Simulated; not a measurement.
# The self-interstitial Zr_i (6-fold void) in ZrO2 (P2_1/c) at charge 0, part 2 of 2

One charge state (0) of a self-interstitial in ZrO2 (P2_1/c), run in a cell of 96 host atoms with 1 Zr put in.

Plane-wave PAW DFT, r2SCAN; relaxation and single points of a defect supercell.

So far: Starting point; Relaxing the atoms, r2SCAN.

## Step 3: Single point on the relaxed structure

Level of this step: plane-wave PAW DFT, r2SCAN; single point of a neutral defect supercell on the structure relaxed with r2SCAN; PAW set soft_1.

The relaxed structure is kept and the sampling changed to a 2×2×2 shifted mesh. This run also reports how far each state near the gap is spread, and the spin density at the nuclei.

The sampling is now a 2×2×2 shifted mesh.

Contents of q0_M2.point/input.yaml:

```yaml
crystal:
  checkpoint: "../q0_M2.relax.run"
  host: checkpoint
basis:
  ecutwfc: 500
  xc_grid: 2
hamiltonian:
  xc: r2scan
  pseudopotentials: { kind: paw, paw: { folder: soft_1 } }
kpoints:
  mp_grid: { grid: [2, 2, 2], shift: [0.5, 0.5, 0.5] }
magnetization:
  spin_polarized: true
  initial_magnetization: 2
  spin_locking: { lock_magnetization: hard }
scf:
  occupations: { method: fermi_dirac, width: 0.01 }
  max_iter: 60
output:
  forces: true
  eigenvalues: true
  charged_corrections:
    epsilon: [[5.41, 0.0, 0.17], [0.0, 5.46, 0.0], [0.17, 0.0, 5.06]]
    static_epsilon: [[24.57, 0.0, 1.56], [0.0, 22.75, 0.0], [1.56, 0.0, 17.9]]
    defect_position: [0.435378, 0.017799, 0.233722]
  eigenstates: { localisation: true }
  populations: true
  efg: {}
  band_densities: [{ bands: [v1, v1] }, { bands: [c1, c1] }]
  write_density: true
  write_potential: true
  volumetric_format: npy
  elf: true
checkpoint:
  read: "../q0_M2.relax.run"
  write: "../q0_M2.point.run"
  compress: false
  write_wavefunctions: false
  write_every: 100000
```

The run is started by

```
$ dft run input.yaml --threads 6 --pin off --max-ram 37683MiB --backend cuda --events-out ev --progress --plain --runs-dir out
```

Numbers of over 12 decimals in the logs are rounded to 6 here.

Output:

```text
[...]
crystal.checkpoint: the structure is that of <dir>, a `relax` run, at its step 12: its result, under r2scan at a charge of 0 e; 97 atoms read, 0 with a starting moment; crystal.structure_sha256 for this input is
Zr: output.efg is read without spin–orbit coupling, which moves field gradients at and beside such atoms by some per cent and up to a factor of two; PAW files take it under magnetization.noncollinear and magnetization.spin_orbit
[...]
concurrent solve slots: 4 of 6 are kept, ahead of what memory takes: no pass of the eigensolver takes more rounds on 4
[...]
GPU FFT provider: cuFFT
GPU libraries: cuBLAS 13.8.2, cuFFT 12.4.0, cuSOLVER 12.3.4
Crystal: 97 atoms, lattice volume = 1132.759 Å³
Basis set: ecut = 500 eV, 28759 PW (Γ), exchange–correlation on 160×160×160 points (8 copies of the dense FFT grid, shifted against one another)
Bands: 488, of which v1, the nominal top of the filled ones, is band 390 counted from 1 (389 counted from 0)
Symmetry: 1 space group operations
[...]
k-points: 4 of 8 (time reversal used)
[...]
Stability of the state it starts from, as read at its close in the collinear treatment: not read, because the mixer in use, unlike msr1, does not test its closes by its own steps (another_mixer); its run was given moments
Starting moments: Σ|m| = 2 μB on 97 of 97 sites; this step starts from the density that it was given
[...]
GPU buffer pool allocated for 512000 grid points (all kernels)
[...]
SCF iter   7: F=-175015.057419 eV  HF=-175015.057419 eV  |F-HF|=9.02e-10  |Δ(HF+E_count)|=   3.96e-8  Δρ=1.22e-6 (↑1.18e-6 ↓1.22e-6)  dr2=6.00e-8  dr2_τ=7.71e-10  dr2_m=6.40e-10  M=2.000 μB ∫|m|=2.140 μB  ethr=1.28e-11  ⟨swp⟩=12.5  Hψ=34385  notcnv=0
SCF 1 converged in 7 iterations: F = -175015.057419 eV  dr2 = 6.00e-8
[...]
this state was not tested for a lower state beside it, because the mixer in use, unlike msr1, does not test its closes by its own steps (another_mixer; see scf.mixing.algorithm and scf.lower_state_search)
SCF converged after 7 iterations
Magnetization: 2.0000 μB (391.0000 up, 389.0000 down)
Absolute magnetization: 2.1597 μB (∫|ρ↑−ρ↓|, with the PAW one-centre terms)
[...]
Per-site moments (μB) at R_I (Å): [(0.000971446, 0.851234), (0.030235, 0.835656), (0.00936967, 0.845266), [... 94 left out ...]
Free energy (F): -175015.057419 eV
[...]
Internal energy: -175015.057419 eV  (E = F + TS)
E sigma→0 (E₀):  -175015.057419 eV
Fermi energy:    14.243467 (↑ 14.368776, ↓ 14.012575) eV
[...]
--- Forces (eV/Å), atoms counted from 1 ---
  atom   1  Zr    -0.00263572     0.00395973     0.00052090
  atom   2  Zr     0.00069696    -0.00922410     0.00449800
  [... 4 atoms left out ...]
  atom   7  O      0.01621217     0.00299379     0.00755272
  [... 1 atom left out ...]
  atom   9  O      0.00533455     0.00259059    -0.00669941
  [... 15 atoms left out ...]
  atom  25  Zr    -0.01253992    -0.00263059    -0.00684278
  atom  26  Zr     0.00417104    -0.00369234     0.00591074
  [... 5 atoms left out ...]
  atom  32  O     -0.00490092     0.01100845     0.01337064
  [... 2 atoms left out ...]
  atom  35  O     -0.01100409     0.00546462     0.01629716
  atom  36  O      0.00005009    -0.00316069    -0.00281748
  [... 16 atoms left out ...]
  atom  53  O     -0.00332893    -0.01681983    -0.01022791
  atom  54  O      0.00243301     0.01300510    -0.00036634
  [... 42 atoms left out ...]
  atom  97  Zr    -0.00423937    -0.01840614     0.00329665
  max |Σ_I F_I| component: 1.75e-3 eV/Å
--- PAW observables at the nuclei: V_zz in 10²¹ V/m², potentials from the cell's mean, atoms counted from 1 ---
  [... 12 lines on atoms farther from the defect left out ...]
  atom   7  O  V_zz =    +1.996725   η = 0.8393   by run symmetry: allowed
            electrostatic potential = -627.500669 V   contact ρ = 2155.228282 e/Å³   contact ρ_s (e/Å³): all electrons +0.015697, valence +0.012059
  [... 2 lines on atoms farther from the defect left out ...]
  atom   9  O  V_zz =    -2.049729   η = 0.7750   by run symmetry: allowed
[...]
atom  25  Zr V_zz =   -10.269662   η = 0.1293   by run symmetry: allowed
[...]
atom  26  Zr V_zz =    +5.178681   η = 0.6396   by run symmetry: allowed
[...]
atom  32  O  V_zz =    +0.721442   η = 0.5809   by run symmetry: allowed
[...]
atom  35  O  V_zz =    +1.485429   η = 0.9087   by run symmetry: allowed
[...]
atom  36  O  V_zz =    -1.161767   η = 0.8316   by run symmetry: allowed
[...]
atom  53  O  V_zz =    -2.933980   η = 0.7491   by run symmetry: allowed
[...]
atom  54  O  V_zz =    -1.338725   η = 0.5055   by run symmetry: allowed
[...]
atom  97  Zr V_zz =   +12.530939   η = 0.2876   by run symmetry: allowed
[...]
--- Band table (eV; the first three rows and the last of 8) ---
[...]
[... further k-points left out ...]
--- Löwdin populations: 97 sites ---
  site symbol       q [e]    m [muB]
     0     Zr     10.4538     0.0028
     1     Zr     10.5780     0.0791
  [... 4 atoms left out ...]
     6      O      6.7562    -0.0018
  [... 1 atom left out ...]
     8      O      6.7135     0.0041
  [... 15 atoms left out ...]
    24     Zr     10.7168     0.1155
    25     Zr     10.5921     0.2353
  [... 5 atoms left out ...]
    31      O      6.7378     0.0456
  [... 2 atoms left out ...]
    34      O      6.7022    -0.0008
    35      O      6.6702     0.0001
  [... 16 atoms left out ...]
    52      O      6.7147     0.0100
    53      O      6.6731     0.0115
  [... 42 atoms left out ...]
    96     Zr     11.2130     0.6231
  spilling = 0.004157 (of n_electrons = 780.000000)
--- Band densities, each state counted as filled ---
  window                                       electrons  max residual (eV)  cut levels
  bands: [v1, v1]                    1.000000 + 1.000000             2.0e-4           0
  bands: [c1, c1]                    1.000000 + 1.000000             1.5e-4           0
```

Wall time 35 s (1 × NVIDIA H100 80GB HBM3 with 6 threads of AMD EPYC 7R13 (Zen 3), shared host); peak memory 4 GiB; 2.4 min of CPU time.

Reading the cycles: dr2 is the Hartree energy of the density residual (eV), the measure of convergence; HF is the Harris–Foulkes estimate of the energy, which meets the free energy F at convergence.

Under r2SCAN at a 2×2×2 shifted mesh the largest force component on this structure is 0.02 eV/Å.

From eigenstates.tsv, first k-point; energies on the run's zero. The participation number counts the atoms that a state is spread over, of 97; bands count from 0.

| spin | band | energy (eV) | occupation | participation | largest share on | share |
| --- | --- | --- | --- | --- | --- | --- |
| down | 383 | 9.924 | 1.00 | 39.6 | O78 | 0.07 |
| down | 384 | 9.992 | 1.00 | 52.9 | O6 | 0.05 |
| down | 385 | 10.025 | 1.00 | 37.9 | O83 | 0.06 |
| down | 386 | 10.176 | 1.00 | 21.1 | O89 | 0.09 |
| down | 387 | 10.221 | 1.00 | 24.0 | O83 | 0.07 |
| down | 388 | 13.634 | 1.00 | 7.9 | Zr97 | 0.29 |
| down | 389 | 14.388 | 0.00 | 16.8 | Zr97 | 0.17 |
| down | 390 | 14.672 | 0.00 | 50.4 | Zr25 | 0.06 |
| down | 391 | 14.750 | 0.00 | 54.3 | Zr25 | 0.04 |
| down | 392 | 14.891 | 0.00 | 52.1 | Zr14 | 0.04 |
| down | 393 | 14.912 | 0.00 | 49.2 | Zr52 | 0.06 |
| up | 385 | 10.019 | 1.00 | 37.9 | O83 | 0.05 |
| up | 386 | 10.171 | 1.00 | 20.7 | O89 | 0.09 |
| up | 387 | 10.217 | 1.00 | 23.7 | O83 | 0.07 |
| up | 388 | 13.211 | 1.00 | 8.1 | Zr97 | 0.28 |
| up | 389 | 13.354 | 1.00 | 8.0 | Zr97 | 0.30 |
| up | 390 | 14.101 | 1.00 | 13.6 | Zr97 | 0.19 |
| up | 391 | 14.663 | 0.00 | 55.6 | Zr25 | 0.05 |
| up | 392 | 14.751 | 0.00 | 54.8 | Zr13 | 0.04 |
| up | 393 | 14.861 | 0.00 | 46.6 | Zr62 | 0.05 |
| up | 394 | 14.957 | 0.00 | 51.2 | Zr64 | 0.05 |
| up | 395 | 14.993 | 0.00 | 42.1 | Zr38 | 0.07 |

Under r2SCAN at the first k-point of a 2×2×2 shifted mesh, the highest filled state is spin up, spread over 14 of 97 atoms, and the lowest empty one, 0.29 eV above it, is spin down, spread over 17 of 97 atoms.

Valence electrons by atom (Löwdin), nearest atoms first, with the excess over far atoms of the same element, which can also hold differences between inequivalent host sites (the log counts sites from 0):

| atom | distance from the centre (Å) | electrons | excess |
| --- | --- | --- | --- |
| Zr97 | 0.25 | 11.213 | 0.761 |
| O35 | 2.05 | 6.702 | -0.019 |
| O9 | 2.08 | 6.713 | -0.008 |
| O53 | 2.10 | 6.715 | -0.007 |
| O36 | 2.29 | 6.670 | -0.051 |
| O54 | 2.32 | 6.673 | -0.048 |
| Zr25 | 2.37 | 10.717 | 0.265 |
| O7 | 2.56 | 6.756 | 0.035 |

The largest moments in the atoms' spheres: Zr97 0.24, Zr52 0.14, Zr26 0.09, Zr4 0.07, O32 0.05, Zr25 0.05 μB.

Contact couplings A = (2/3) μ0 ge μB gN μN ρs / (2S h), for each element's most abundant magnetic isotope:

| atom | isotope | distance from the centre (Å) | contact spin density (e/Å³) | A (MHz) |
| --- | --- | --- | --- | --- |
| Zr97 | 91Zr | 0.25 | 1.90 | -58.9 |
| Zr26 | 91Zr | 2.89 | -0.451 | 13.9 |
| Zr4 | 91Zr | 3.10 | -0.401 | 12.4 |
| O32 | 17O | 2.74 | 0.275 | -12.4 |
| Zr52 | 91Zr | 2.92 | 0.312 | -9.6 |
| Zr25 | 91Zr | 2.37 | -0.264 | 8.2 |
| O9 | 17O | 2.08 | 0.174 | -7.8 |
| O80 | 17O | 3.39 | 0.163 | -7.3 |
| Zr2 | 91Zr | 3.00 | -0.205 | 6.3 |
| Zr74 | 91Zr | 5.35 | 0.183 | -5.7 |

Spin density in the ab plane at fractional z = 0.234, through the centre, with atoms of O and Zr within 0.45 Å of it.

Ten even steps from '0' (0.00 e/Å³) to '9' (0.16 e/Å³), each cell a mean:
```
00000000023126456531000000000
00000021012111122210000000000
00000154001100000000220000000
00000111000000000000001000000
00000000000000000000000000000
00000000012100000000000000000
00000000000000000000000000000
00000000000000000000000000000
00000000000000000000000000000
00000000000000000000000000000
00000000000000000000000000000
00000000000000000000000000000
00000000000000000000000000000
00000000000000000000000000000
00000000000000000000000000000
00000000000000000000000000000
00000000000000000000000000000
00000000000000000000000000000
00000000000000000000000000000
00000000000000000000000000000
00000000000110000000000100000
00000000001211432210000000000
00000000003633997642000000000
00000000024433499852000000000
```
Columns run along a (10.3 Å), rows up along b (10.5 Å). Atoms in or near the plane, at fractional coordinates: O at (0.22, 0.38), O at (0.28, 0.13), O at (0.21, 0.88), O at (0.28, 0.62), O at (0.73, 0.38), O at (0.78, 0.12), O at (0.73, 0.88), O at (0.77, 0.62), Zr at (0.44, 0.02).

Valence density in the ab plane at fractional z = 0.234, through the centre, with atoms of O and Zr within 0.45 Å of it. It is the smooth field of the valence electrons, not physical close to the nuclei.

Ten steps, logarithmic in the rise over the least value, from '0' (0.0 e/Å³) to '9' (7.0 e/Å³), each cell a mean:
```
00012343223678742222343210000
00024676422345421124676421111
10136898532334321136998632222
21125887533344321125898533333
21123555334444321123555434443
22222222235543222222222245433
45432223334432355432233333323
56642346653223566532456642223
56542468974212466433589853113
33322368864101234322578852101
11111245542100011112355531000
00011223221000000011222210000
00012444310000000013443210000
00024787531111100125786421111
10125899632223210136998532222
21124788533444321135887533343
21112454335554321123554334443
23222222234543233322222245433
45532223333322345432223333323
56642346653222355532356653223
56542368874333344322479963113
23322357764567643222478863101
11111234544788853222345542000
00012222225788863221222210000
```
Columns run along a (10.3 Å), rows up along b (10.5 Å). Atoms in or near the plane, at fractional coordinates: O at (0.22, 0.38), O at (0.28, 0.13), O at (0.21, 0.88), O at (0.28, 0.62), O at (0.73, 0.38), O at (0.78, 0.12), O at (0.73, 0.88), O at (0.77, 0.62), Zr at (0.44, 0.02).

ELF in the ab plane at fractional z = 0.234, through the centre, with atoms of O and Zr within 0.45 Å of it. It is the smooth field of the valence electrons, not physical close to the nuclei.

Values, 13 rows by 16 columns, each cell a mean:
```
0.02 0.07 0.42 0.59 0.40 0.13 0.36 0.55 0.30 0.23 0.33 0.58 0.53 0.19 0.05 0.05
0.11 0.17 0.75 0.65 0.72 0.16 0.22 0.40 0.20 0.08 0.62 0.64 0.72 0.35 0.15 0.29
0.13 0.07 0.37 0.60 0.37 0.20 0.27 0.30 0.16 0.05 0.26 0.60 0.49 0.18 0.26 0.24
0.51 0.42 0.09 0.20 0.33 0.25 0.20 0.18 0.52 0.39 0.09 0.20 0.35 0.22 0.17 0.16
0.76 0.67 0.18 0.66 0.73 0.66 0.13 0.39 0.77 0.66 0.18 0.67 0.73 0.69 0.14 0.36
0.33 0.26 0.10 0.53 0.72 0.62 0.13 0.11 0.36 0.28 0.10 0.53 0.72 0.62 0.14 0.09
0.02 0.03 0.15 0.30 0.26 0.11 0.03 0.02 0.02 0.03 0.13 0.28 0.26 0.11 0.03 0.02
0.05 0.12 0.68 0.67 0.73 0.26 0.11 0.19 0.07 0.09 0.64 0.68 0.73 0.30 0.11 0.16
0.17 0.08 0.57 0.73 0.64 0.19 0.23 0.35 0.19 0.07 0.52 0.72 0.68 0.20 0.20 0.37
0.23 0.19 0.09 0.21 0.16 0.21 0.28 0.12 0.23 0.24 0.10 0.21 0.18 0.19 0.27 0.13
0.73 0.65 0.16 0.48 0.71 0.46 0.15 0.19 0.58 0.58 0.15 0.42 0.70 0.51 0.12 0.29
0.59 0.52 0.15 0.66 0.77 0.56 0.35 0.51 0.28 0.29 0.14 0.66 0.71 0.76 0.24 0.20
0.08 0.06 0.06 0.17 0.33 0.24 0.66 0.60 0.62 0.41 0.23 0.20 0.42 0.36 0.08 0.02
```
Columns run along a (10.3 Å), rows up along b (10.5 Å). Atoms in or near the plane, at fractional coordinates: O at (0.22, 0.38), O at (0.28, 0.13), O at (0.21, 0.88), O at (0.28, 0.62), O at (0.73, 0.38), O at (0.78, 0.12), O at (0.73, 0.88), O at (0.77, 0.62), Zr at (0.44, 0.02).

From the caveats of place-levels on the r2SCAN run of this state at a 2×2×2 shifted mesh, each cut to its opening words:

- charge 0 (2 μB): its displacements don't fall off away from the defect: farther atoms stand 0.027 Å off the host's places
- charge 0 (2 μB): flagged: stability check not made

## Step 4: Outcome

```json
{
 "charge": "0",
 "total moment": "2.00 μB, locked in the input",
 "energy over the lowest state of this charge, uncorrected": "0.31 eV",
 "energy gained in the first finished relaxation of this state as set up": "8.79 eV, from the start as set up",
 "largest displacement from the places given at the start": "0.35 Å",
 "neighbours of Zr97": "O 2.13, O 2.14, O 2.20, O 2.20, O 2.25, O 2.42 Å",
 "highest filled state at the first k-point": "spin up, spread over 14 of 97 atoms",
 "lowest empty state at the first k-point": "0.29 eV above it, spin down, spread over 17 of 97 atoms",
 "largest contact hyperfine coupling": "-59 MHz (91Zr, Zr97)"
}
```

**Reading.** At charge 0 the cell relaxes by 8.79 eV from its start (a figure that depends in part on that start) in its first finished relaxation; after the last one (r2SCAN) atoms stand up to 0.35 Å from the places given at the start; at the first k-point the highest filled state is spread over 14 of 97 atoms and the lowest empty one lies 0.29 eV above it. place-levels (r2SCAN) holds charge 0 at 0 μB (lowest) and 2 μB (0.31 eV over the lowest), and puts (+1/0) at 3.74 eV above the valence top, with a gap of 4.16 eV. Another run of this charge, with another spin or start, lies 0.31 eV lower under r2SCAN at a 2×2×2 shifted mesh, so this is not the ground state. The energy fell by 8.794 eV from the randomly displaced start; against the sites as typed, Zr25 ends farthest off, by 0.35 Å, once the mean shift is taken out. Limits: r2SCAN makes the gap too small and tends to spread out bound carriers.

[Logs are printed without paths, hosts, clocks, repeated set-up lines and the standing remarks that a program may print on its own settings, such as how far it seeks lower states.]

[Hosts, paths, dates, database ids (printed as entryN), source tags and the programs' standing remarks are cut or masked in the printed files.]

[A defect's name tells the site on which it was built; relaxed atoms can leave that site.]

[For some hosts the program warned that the k-mesh of the response run may be too coarse for force constants and the static dielectric constant; such warnings are not shown here.]
